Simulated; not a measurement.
## InAgTe2 (I-42d): a many-body input that goes wrong, and its mend

A first try at the G0W0 gap of InAgTe2 (I-42d), what the program said, and an input that works.

Program: an electronic-structure code. Level of theory: G0W0 on PBE, plane waves, PAW. Results are calculated unless marked as measured.

In doubt: one-shot GW on d or f shells is unsure, so the values of those runs are not to be relied on.

### 1. Starting point

Symmetry: I-42d, No. 122, tetragonal system. Conventional cell: a = 6.467 Å, b = 6.467 Å, c = 12.633 Å, α = 90.00°, β = 90.00°, γ = 90.00°. In has 4 Te at 2.80 Å nearest. Nearest to Ag lie 4 Te at 2.75 Å. Nearest to Te lie 2 Ag at 2.75 Å and 2 In at 2.80 Å. Farther neighbours and most contacts between anions are not listed.

Geometry: measured cell, ions relaxed with PBE. The runs that relaxed it are not among those shown. Spin-orbit coupling is left out unless a step names it. The default PAW set here is soft_2. Its files were made with PBE.

### 2. First try

input.yaml

```yaml
crystal:
  lattice:
    - [-3.2336, 3.2336, 6.31655]
    - [3.2336, -3.2336, 6.31655]
    - [3.2336, 3.2336, -6.31655]
  atoms:
    - { symbol: In, position: [0.5, 0.5, 0.0] }
    - { symbol: In, position: [0.25, 0.75, 0.5] }
    - { symbol: Ag, position: [0.0, 0.0, 0.0] }
    - { symbol: Ag, position: [0.75, 0.25, 0.5] }
    - { symbol: Te, position: [0.375, 0.3681084196, 0.4931084196] }
    - { symbol: Te, position: [0.6318915804, 0.125, 1.0068915804] }
    - { symbol: Te, position: [0.875, 0.8818915804, 0.5068915804] }
    - { symbol: Te, position: [0.1181084196, 0.625, -0.0068915804] }
kpoints:
  mp_grid: { grid: [4, 4, 4] }
hamiltonian:
  xc: pbe
scf:
  occupations: { method: fixed }
gw:
  n_empty_bands: 278
  ecut_chi: 3000
  qp_bands: [v2, c2]
  qp_kpoints: band_edges
  screening: { model: contour_deformation }
  ecutfock_ratio: 1
```

Launch:

```sh
> dft run input.yaml --threads 24 --pin off --max-ram 82944MiB --backend cuda --events-out ev --progress --plain --runs-dir out --devices 1 --max-vram 78GiB
```

Numbers of over 12 decimals in the logs are rounded to 6 here.

Log:

```text
Error: inconsistent input (gw.ecut_chi, gw.ecutfock_ratio, basis.ecutwfc): ecut_chi = 3000.000 eV exceeds the pair-density box cutoff, ecutfock_ratio times the 420.000 eV up to which the run holds plane waves, 420.000 eV; raise gw.ecutfock_ratio or lower gw.ecut_chi
```

The job ended after 0.04 s (24 threads of Arm Neoverse V2, shared host; peak memory 0.053 GiB).

**Diagnosis.**

The program refused the input before any cycle.

The program's message: “Error: inconsistent input (gw.ecut_chi, gw.ecutfock_ratio, basis.ecutwfc): ecut_chi = 3000.000 eV exceeds the pair-density box cutoff, ecutfock_ratio times the 420.000 eV up to which the run holds pla …”

The fault: screening cutoff above the basis. The screening basis can't pass the cutoff that the input grants to pair densities.

### 3. A better input

G0W0 replaces the xc potential by the self-energy, built once from these orbitals. Only a window of levels is corrected, while the sums run over the empty bands that the input names.

input.yaml, as its differences from that of step 2:

```diff
@@ -21,4 +21,4 @@
 gw:
-  n_empty_bands: 278
-  ecut_chi: 3000
+  n_empty_bands: 461
+  ecut_chi: 84
   qp_bands: [v2, c2]
@@ -26,2 +26 @@
   screening: { model: contour_deformation }
-  ecutfock_ratio: 1
```

Log:

```text
GPUs: using 1 of 1 available (devices: 1).
[...]
Crystal: 8 atoms, lattice volume = 264.188 Å³
Basis set: ecut = 420 eV, 5149 PW (Γ)
Bands: 77, of which v1, the nominal top of the filled ones, is band 64 counted from 1 (63 counted from 0)
Symmetry: 8 space group operations
[...]
k-points: 13 of 64 (time reversal used)
[...]
SCF iter   1: F=—  HF=-54298.812613 eV  |F-HF|=—  |Δ(HF+E_count)|=         —  Δρ=8.20e-4  dr2=2.89e-3  ethr=1.77e-3  ⟨swp⟩=5.0  Hψ=3159  notcnv=0  defer=143
[...]
SCF iter   7: F=-54298.813617 eV  HF=-54298.813617 eV  |F-HF|=3.18e-8  |Δ(HF+E_count)|=   3.11e-7  Δρ=2.84e-6  dr2=2.10e-8  ethr=7.81e-11  ⟨swp⟩=12.1  Hψ=4421  notcnv=0
SCF 1 converged in 7 iterations: F = -54298.813617 eV  dr2 = 2.10e-8
[...]
NSCF: frozen V_eff on 13 k-points
[...]
0    64      7.8116   -19.8347     1.7772   -17.7957  0.7106     7.5411     7.5498  root
     0    65      7.9789   -10.5939    -3.1689   -13.9293  0.7330     8.1503     8.1454  root
     0    66      9.6392   -10.1894    -3.4609   -13.7973  0.7182     9.7892     9.7863  root
     1    63      7.0676   -19.1394     2.1704   -16.6303  0.6993     6.7116     6.7289  root
     1    64      7.5192   -19.5368     1.8543   -17.3955  0.7089     7.2211     7.2321  root
     1    65      9.2217   -11.2302    -3.2275   -14.6418  0.7179     9.4097     9.4057  root
     1    66      9.6632    -9.9722    -3.5407   -13.6782  0.7179     9.8336     9.8285  root
[...]
3    65      9.1678   -11.7598    -3.0613   -14.9912  0.7186     9.3416     9.3378  root ?
[...]
12    63      6.7502   -19.0658     2.3585   -16.3389  0.6951     6.3601     6.3818  root
    12    64      6.7502   -19.0658     2.3585   -16.3389  0.6951     6.3601     6.3818  root
    12    65      9.3339   -10.7957    -3.2730   -14.2169  0.7193     9.4851     9.4821  root
    12    66      9.3339   -10.7957    -3.2730   -14.2169  0.7193     9.4851     9.4821  root
[key lines of the parts left out:]
SCF converged after 7 iterations
Free energy (F): -54298.813617 eV
Fermi energy:    7.811645 eV
```

It took 23 s on 1 × NVIDIA GB200 (shared by 2 runs) with 24 threads; peak memory 2.6 GiB.

This step gave:

```
bands summed                                 : 525
RPA ε∞ on this mesh (eigenvalues)            : 75.64, 75.64, 298.0
plane waves in the screening matrix          : 445
q-points in the mesh                         : 64
G0W0 gap on the mesh                         : 0.5956 eV
k of the valence top                         : 0, 0, 0
k of the conduction bottom                   : 0, 0, 0
starting gap on the mesh                     : 0.1673 eV
Z at the valence top                         : 0.7106
Z at the conduction bottom                   : 0.7330
least direct G0W0 gap on the computed points : 0.5956 eV
```

The gap on the mesh goes from 0.17 eV to 0.60 eV, a correction of +0.43 eV. Between the two edge states, bare exchange in place of the xc potential would open the gap by 5.37 eV, and correlation takes back 4.95 eV.

### 4. Summary of results

| Item | Value |
| --- | --- |
| first try | refused after 0.04 s |
| better run | G0W0 gap on the mesh 0.60 eV (4×4×4 mesh, 461 empty bands, screening to 84 eV) |

In words: The second run differs in: empty bands, screening cutoff (eV) and ecutfock ratio. Bands and cutoff are finite, so the gap is not at the basis limit. The miss can reach some tenths of an eV and take either sign; the mesh is an error of its own. The 4×4×4 mesh is coarse for this cell (its supercell is 31 Å along the shortest edge). The RPA ε∞ on it, from the PBE start, is 75.64 and 298.01; such meshes misread the long-range screening, most where the gap is narrow. With atoms this heavy and so narrow a gap, spin-orbit coupling can invert the bands. These scalar-relativistic gaps are then model values, not to be set against experiment, and a spin-orbit change taken from DFT can't simply be added. On this mesh the RPA ε∞ passes 90, more than nearly any semiconductor shows; a coarse mesh does this where one point with a narrow direct gap carries much weight. The screening is then too strong, and the G0W0 gap should not be taken as the material's. A d shell, filled or nearly so, lies near the gap. One-shot GW converges very slowly in bands there, not always from below, and on a semilocal start the gap tends to come out low; starts rich in exact exchange can overshoot instead.

[Paths, hosts, dates, memory and timing lines, banners, echoed tables and standing remarks are left out of the program output.]

[Logs are printed without paths, hosts, clocks, repeated set-up lines and the standing remarks that a program may print on its own settings, such as how far it seeks lower states.]

[Runs of the session that timed out or met a known fault of the program may be left out.]

[Cells called generated may have been cut or substituted from an entry of the Crystallography Open Database or the Materials Project.]

[Hosts, paths, dates, database ids (printed as entryN), source tags and the programs' standing remarks are cut or masked in the printed files.]
